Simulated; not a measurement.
# hypothetical LiCoI3: parallel and opposed starts

Aim: find out whether hypothetical LiCoI3 carries moments, and which collinear order costs least.

Method: LDA with U = 3.5 eV on Co d; plane-wave spin-polarised DFT, collinear, default PAW files, relaxation of atoms and cell.

Report form: the programs' logs are mostly left out.

In doubt: warnings of the run leave room for a lower electronic state (step 2), so energies may not be the lowest and differences between runs may mislead; couplings from runs with rigid moments are approximate, which bears on exchange couplings and what follows from them.

## Step 1: The structure

It takes space group P4/mmm (No. 123, tetragonal). The conventional cell has a = 4.138 Å, b = 4.138 Å, c = 4.650 Å, α = 90.00°, β = 90.00°, γ = 90.00°. Nearest to Li lie 12 I at 2.93 to 3.11 Å. Co has 6 I at 2.07 to 2.33 Å nearest. Nearest to I lie 2 Co at 2.33 Å and 4 Li at 2.93 Å and 8 I at 3.11 Å. Nearest to I lie 2 Co at 2.07 Å and 8 I at 2.93 to 3.11 Å and 4 Li at 3.11 Å. invented: KCrF3 (P4/mmm) with Li for K, I for F, Co for Cr. Farther neighbours and most contacts between anions are not listed.

## Step 2: A first, coarse relaxation

Lattice and positions are set free, within the symmetry that the program keeps.

The input, input.yaml:

```yaml
crystal:
  lattice:
    - [4.137895, 0.0, 0.0]
    - [0.0, 4.137895, 0.0]
    - [0.0, 0.0, 4.650407]
  atoms:
    - { symbol: Li, position: [0.5, 0.5, 0.5] }
    - { symbol: Co, position: [0.0, 0.0, 0.0], spin: 3.0 }
    - { symbol: I, position: [0.0, 0.0, 0.5] }
    - { symbol: I, position: [0.0, 0.5, 0.0] }
    - { symbol: I, position: [0.5, 0.0, 0.0] }
magnetization:
  spin_polarized: true
kpoints:
  mp_grid: { grid: [6, 6, 6] }
hamiltonian:
  xc: lda
  hubbard: { sites: [{ species: Co, l: d, u_eff: 3.5 }] }
scf:
  occupations: { method: fermi_dirac, width: 0.05 }
  lower_state_search: "off"
relax:
  adjacent_minimum: "off"
  f_tol: 0.05
  max_steps: 40
  cell: { stress_tol: 0.5 }
```

On the command line:

```console
> dft run input.yaml --threads 2 --pin off --max-ram 5120MiB --backend cpu --events-out ev --progress --plain --runs-dir out
```

The job ended after 3.3 min (2 threads of Arm Neoverse V2, shared host; peak memory 1 GiB; 6.4 min of CPU time).

Relaxation path:

| step | energy less that of the first step (eV) | largest force component (eV/Å) | pressure (GPa) | volume (Å³) |
| --- | --- | --- | --- | --- |
| 1 | 0.0000 | 0.0000 | 88.39 | 79.63 |
| 2 | -4.7262 | 0.0000 | 51.39 | 90.34 |
| 3 | -7.6588 | 0.0000 | 27.29 | 102.31 |
| 4 | -9.3251 | 0.0000 | 13.47 | 114.71 |
| 5 | -9.8750 | 0.0000 | -0.29 | 128.00 |
| 6* | -10.4977 | 0.0000 | 7.13 | 128.00 |
| 7 | -10.7690 | 0.0000 | 3.63 | 135.78 |
| 8 | -10.8967 | 0.0000 | 0.64 | 145.02 |
| 9 | -10.9104 | 0.0000 | -0.04 | 147.33 |
| 10* | -10.9204 | 0.0000 | 0.00 | 147.33 |

Relaxation steps marked * repeat the geometry before them on a plane-wave basis chosen anew for their cell, so energy and pressure can jump there.

The run keeps the 16 symmetry operations that it works with, so distortions that break them were not tested.

| cell as run | before | after | change |
| --- | --- | --- | --- |
| a (Å) | 4.138 | 5.263 | +27.2 % |
| b (Å) | 4.138 | 5.263 | +27.2 % |
| c (Å) | 4.650 | 5.320 | +14.4 % |
| volume (Å³/atom) | 15.93 | 29.47 | +85.0 % |

The relaxation ends with a pressure of 0.00 GPa.

## Step 3: Relaxation

This relaxation starts from the cell in which the run before ended, with a plane-wave basis chosen for that cell.

input.yaml, the sections that differ from step 2:

```yaml
crystal:
  lattice:
    - [5.26252156, 0.0, 0.0]
    - [0.0, 5.26252156, 0.0]
    - [0.0, 0.0, 5.32003638]
  atoms:
    - { symbol: Li, position: [0.5, 0.5, 0.5] }
    - { symbol: Co, position: [0.0, 0.0, 0.0], spin: 3.0 }
    - { symbol: I, position: [0.0, 0.0, 0.5] }
    - { symbol: I, position: [0.0, 0.5, 0.0] }
    - { symbol: I, position: [0.5, 0.0, 0.0] }
relax:
  adjacent_minimum: "off"
  f_tol: 0.01
  max_steps: 60
  cell: {}
# magnetization, kpoints, hamiltonian, scf: as in step 2
```

It took 60 s on 2 threads; peak memory 0.79 GiB.

Step by step:

| step | energy less that of the first step (eV) | largest force component (eV/Å) | pressure (GPa) | volume (Å³) |
| --- | --- | --- | --- | --- |
| 1 | 0.0000 | 0.0000 | 0.00 | 147.33 |
| 2 | -0.0007 | 0.0000 | -0.01 | 147.36 |
| 3 | -0.0012 | 0.0000 | 0.03 | 147.19 |
| 4* | -0.0012 | 0.0000 | 0.03 | 147.19 |

Relaxation steps marked * repeat the geometry before them on a plane-wave basis chosen anew for their cell, so energy and pressure can jump there.

The run keeps the 16 symmetry operations that it works with, so distortions that break them were not tested.

| conventional cell, symmetrised | before | after | change |
| --- | --- | --- | --- |
| a (Å) | 5.263 | 5.280 | +0.3 % |
| b (Å) | 5.263 | 5.280 | +0.3 % |
| c (Å) | 5.320 | 5.280 | -0.8 % |
| volume (Å³/atom) | 29.47 | 29.44 | -0.1 % |

Final coordinates:

```xyz
5
Lattice="5.2803 0.0000 0.0000 0.0000 5.2803 0.0000 0.0000 0.0000 5.2791" Properties=species:S:1:pos:R:3 pbc="T T T"
Li    2.6402    2.6402    2.6396
Co    0.0000    0.0000    0.0000
I     0.0000    0.0000    2.6396
I     0.0000    2.6402    0.0000
I     2.6402    0.0000    0.0000
```

The relaxation ends with a pressure of 0.03 GPa.

## Step 4: Run 1 (ferro +)

The first start has every moment pointing the same way.

input.yaml, the sections that differ from step 3:

```yaml
crystal:
  lattice:
    - [5.28030311, 0.0, 0.0]
    - [0.0, 5.28030311, 0.0]
    - [0.0, 0.0, 5.27911803]
  atoms:
    - { symbol: Li, position: [0.5, 0.5, 0.5] }
    - { symbol: Co, position: [0.0, 0.0, 0.0], spin: 3.0 }
    - { symbol: I, position: [0.0, 0.0, 0.5] }
    - { symbol: I, position: [0.0, 0.5, 0.0] }
    - { symbol: I, position: [0.5, 0.0, 0.0] }
scf:
  occupations: { method: fermi_dirac, width: 0.05 }
checkpoint:
  write: ground.run
  compress: false
  write_wavefunctions: false
  write_every: 100000
# magnetization, kpoints, hamiltonian: as in step 3
# relax: removed
```

Wall time 3.5 min (2 threads); peak memory 1.5 GiB.

Site moment by atom:

| atom | site moment (μB) |
| --- | --- |
| Li1 | 0.00 |
| Co2 | 1.48 |
| I3 | -0.06 |
| I4 | -0.06 |
| I5 | -0.06 |

The run ends ferromagnetic, with moments up to 1.48 μB.

## Step 5: Start 2: antiferro q=(0,0,1/2) +−

Wavevectors q are in fractions of the reciprocal vectors of the first cell as typed.

Opposed moments come next; the k mesh has the same density, so that energies compare.

The shells start from the occupation matrices of the lowest run so far, in the hope that the orders share one orbital state.

This order needs a doubled cell of 10 atoms.

The input, input.yaml:

```yaml
crystal:
  lattice:
    - [5.28030311, 0.0, 0.0]
    - [0.0, 5.28030311, 0.0]
    - [0.0, 0.0, 10.55823606]
  atoms:
    - { symbol: Li, position: [0.5, 0.5, 0.25] }
    - { symbol: Li, position: [0.5, 0.5, 0.75] }
    - { symbol: Co, position: [0.0, 0.0, 0.0], spin: 3.0 }
    - { symbol: Co, position: [0.0, 0.0, 0.5], spin: -3.0 }
    - { symbol: I, position: [0.0, 0.0, 0.25] }
    - { symbol: I, position: [0.0, 0.0, 0.75] }
    - { symbol: I, position: [0.0, 0.5, 0.0] }
    - { symbol: I, position: [0.0, 0.5, 0.5] }
    - { symbol: I, position: [0.5, 0.0, 0.0] }
    - { symbol: I, position: [0.5, 0.0, 0.5] }
magnetization:
  spin_polarized: true
kpoints:
  mp_grid: { grid: [6, 6, 3] }
hamiltonian:
  xc: lda
  hubbard:
    occupation_matrices:
      a1_more:
        matrix:
          - [0.8773, 0.0, 0.0, 0.0, 0.0]
          - [0.0, 0.9858, 0.0, 0.0, 0.0]
          - [0.0, 0.0, 0.9858, 0.0, 0.0]
          - [0.0, 0.0, 0.0, 0.8774, 0.0]
          - [0.0, 0.0, 0.0, 0.0, 0.9858]
      a1_less:
        matrix:
          - [0.1468, 0.0, 0.0, 0.0, 0.0]
          - [0.0, 0.9777, 0.0, 0.0, 0.0]
          - [0.0, 0.0, 0.9777, 0.0, 0.0]
          - [0.0, 0.0, 0.0, 0.1466, 0.0]
          - [0.0, 0.0, 0.0, 0.0, 0.9777]
    sites:
      - { site: 2, l: d, u_eff: 3.5, starting_ns: [{ spin: up, occupation_matrix: a1_more }, { spin: down, occupation_matrix: a1_less }] }
      - { site: 3, l: d, u_eff: 3.5, starting_ns: [{ spin: up, occupation_matrix: a1_less }, { spin: down, occupation_matrix: a1_more }] }
scf:
  occupations: { method: fermi_dirac, width: 0.05 }
  lower_state_search: "off"
checkpoint:
  write: ground.run
  compress: false
  write_wavefunctions: false
  write_every: 100000
```

Elapsed: 23 s, on 2 threads; peak memory 1.2 GiB; 45 s of CPU time.

Site moment by atom:

| atom | site moment (μB) |
| --- | --- |
| Li1 | 0.00 |
| Li2 | 0.00 |
| Co3 | 1.43 |
| Co4 | -1.43 |
| I5 | 0.00 |
| I6 | 0.00 |
| I7 | -0.03 |
| I8 | 0.03 |
| I9 | -0.03 |
| I10 | 0.03 |

The run ends antiferromagnetic, with moments up to 1.43 μB, 23.3 meV an atom above the first run in free energy.

## Step 6: Run 3 (antiferro q=(1/2,1/2,1/2) +−)

A self-consistent run from these starting moments shows which magnetic state they lead to.

To compare like with like, the orbital state of the lowest run so far is carried over.

This order needs a doubled cell of 10 atoms.

This run holds the same structure in another cell (a 5.280 → 10.561 Å, b 5.280 → 7.467 Å, c 10.558 → 7.467 Å, α 90.0 → 60.0°, β 90.0 → 45.0°, γ 90.0 → 45.0°).

input.yaml, the sections that differ from step 5:

```yaml
crystal:
  lattice:
    - [10.56060622, 0.0, 0.0]
    - [5.28030311, 5.28030311, 0.0]
    - [5.28030311, 0.0, 5.27911803]
  atoms:
    - { symbol: Li, position: [0.75, 0.5, 0.5] }
    - { symbol: Li, position: [0.25, 0.5, 0.5] }
    - { symbol: Co, position: [0.0, 0.0, 0.0], spin: 3.0 }
    - { symbol: Co, position: [0.5, 0.0, 0.0], spin: -3.0 }
    - { symbol: I, position: [0.75, 0.0, 0.5] }
    - { symbol: I, position: [0.25, 0.0, 0.5] }
    - { symbol: I, position: [0.75, 0.5, 0.0] }
    - { symbol: I, position: [0.25, 0.5, 0.0] }
    - { symbol: I, position: [0.25, 0.0, 0.0] }
    - { symbol: I, position: [0.75, 0.0, 0.0] }
kpoints:
  mp_grid: { grid: [3, 6, 6] }
# magnetization, hamiltonian, scf, checkpoint: as in step 5
```

Run time: 36 s. Hardware: 2 threads; peak memory 1.2 GiB.

Site moment by atom:

| atom | site moment (μB) |
| --- | --- |
| Li1 | 0.00 |
| Li2 | 0.00 |
| Co3 | 1.41 |
| Co4 | -1.41 |
| I5 | 0.00 |
| I6 | 0.00 |
| I7 | 0.00 |
| I8 | 0.00 |
| I9 | 0.00 |
| I10 | 0.00 |

The run ends antiferromagnetic, with moments up to 1.41 μB, 60.0 meV an atom above the first run in free energy.

## Step 7: Run 4 (antiferro q=(0,1/2,1/2) +−)

The shells start from the occupation matrices of the lowest run so far, in the hope that the orders share one orbital state.

The cell is doubled to 10 atoms to hold this order.

This run holds the same structure in another cell (a 10.561 → 5.280 Å, b 7.467 → 10.561 Å, α 60.0 → 45.0°, β 45.0 → 90.0°, γ 45.0 → 90.0°).

input.yaml, the sections that differ from step 6:

```yaml
crystal:
  lattice:
    - [5.28030311, 0.0, 0.0]
    - [0.0, 10.56060622, 0.0]
    - [0.0, 5.28030311, 5.27911803]
  atoms:
    - { symbol: Li, position: [0.5, 0.0, 0.5] }
    - { symbol: Li, position: [0.5, 0.5, 0.5] }
    - { symbol: Co, position: [0.0, 0.0, 0.0], spin: 3.0 }
    - { symbol: Co, position: [0.0, 0.5, 0.0], spin: -3.0 }
    - { symbol: I, position: [0.0, 0.75, 0.5] }
    - { symbol: I, position: [0.0, 0.25, 0.5] }
    - { symbol: I, position: [0.0, 0.25, 0.0] }
    - { symbol: I, position: [0.0, 0.75, 0.0] }
    - { symbol: I, position: [0.5, 0.0, 0.0] }
    - { symbol: I, position: [0.5, 0.5, 0.0] }
kpoints:
  mp_grid: { grid: [6, 3, 6] }
# magnetization, hamiltonian, scf, checkpoint: as in step 6
```

Elapsed: 41 s, on 2 threads; peak memory 1.5 GiB.

The run ends antiferromagnetic, with moments up to 1.42 μB, 40.2 meV an atom above the first run in free energy.

## Step 8: Energies of the orders

Lowest of the starts tried; no proof of the ground state. Ranking, by row:

| typed order | final state | order kept | energy over the lowest (meV an atom) | energy (meV a magnetic atom) | largest moment (μB) | net moment (μB a cell) | atoms |
| --- | --- | --- | --- | --- | --- | --- | --- |
| ferro + | ferromagnetic | yes | 0 | 0 | 1.475 | 1.234 | 5 |
| antiferro q=(0,0,1/2) +- | antiferromagnetic | yes | 23.3 | 116.5 | 1.43 | 0 | 10 |
| antiferro q=(0,1/2,1/2) +- | antiferromagnetic | yes | 40.15 | 200.8 | 1.418 | 0 | 10 |
| antiferro q=(1/2,1/2,1/2) +- | antiferromagnetic | yes | 60.04 | 300.2 | 1.411 | 0 | 10 |

## Step 9: Against a Heisenberg model

Couplings from a run on the lowest state (rigid moments), for some of the shells:

| pair | distance (Å) | mean J (meV) | range within the shell (meV) |
| --- | --- | --- | --- |
| Co–Co | 5.28 | 15.8 | 0.0068 |
| Co–Co | 7.47 | 1.08 | 0 |
| Co–Co | 9.15 | 0.0163 | 0 |

With E = −Σ J e·e over ordered pairs, summed pair by pair out to 10.56 Å, the orders cost (meV a magnetic atom):

| typed order | self-consistent | from the couplings |
| --- | --- | --- |
| ferro + | 0.0 | 0.0 |
| antiferro q=(0,0,1/2) +- | 116.5 | 80.8 |
| antiferro q=(0,1/2,1/2) +- | 200.8 | 143.8 |
| antiferro q=(1/2,1/2,1/2) +- | 300.2 | 190.0 |

## Step 10: Outcome

| Item | Value |
| --- | --- |
| lowest state found | ferromagnetic (typed ferro +) |
| largest site moment in that state | 1.48 μB |
| net moment a cell in that state | 1.23 μB |
| next state | antiferromagnetic, 117 meV a magnetic atom higher |

**Reading.** Of the runs that finished, the ferromagnetic state from the start «ferro +» lies lowest, with moments up to 1.48 μB, 117 meV a magnetic atom below the next, an antiferromagnetic state. The moments on Co change by no more than 5 % between the orders, so they keep their size. The couplings rank the orders as the self-consistent runs do; the largest miss is 110 meV, on an order at 300 meV. Over both relaxations the volume changed by +84.9 %. The shortest Co–Co distance went from 4.14 to 5.28 Å.

To bear in mind: Only free energies at a smearing of 0.05 eV are compared; with states at the Fermi level the differences shift at zero width. Only the starts of this study were tried, which is no proof of the ground state: further patterns and wavevectors are not in the ranking. This state has no gap, for one spin at least. Whether the real crystal is a metal was not checked: correlation or a distortion that this level or cell lacks can open a gap in such compounds, and a U can create order in a metal. The compound is invented; its stability against other structures was not tested.

[Logs and program files are shortened in this print: banners, set-up blocks, solver, clock and traceback lines can be left out without a mark of their own.]

[Logs are printed without paths, hosts, clocks, repeated set-up lines and the standing remarks that a program may print on its own settings, such as how far it seeks lower states.]

[Hosts, paths, dates, database ids (printed as entryN), source tags and the programs' standing remarks are cut or masked in the printed files.]

[Where a cell is said to come from a database of computed structures, the database is the Materials Project.]
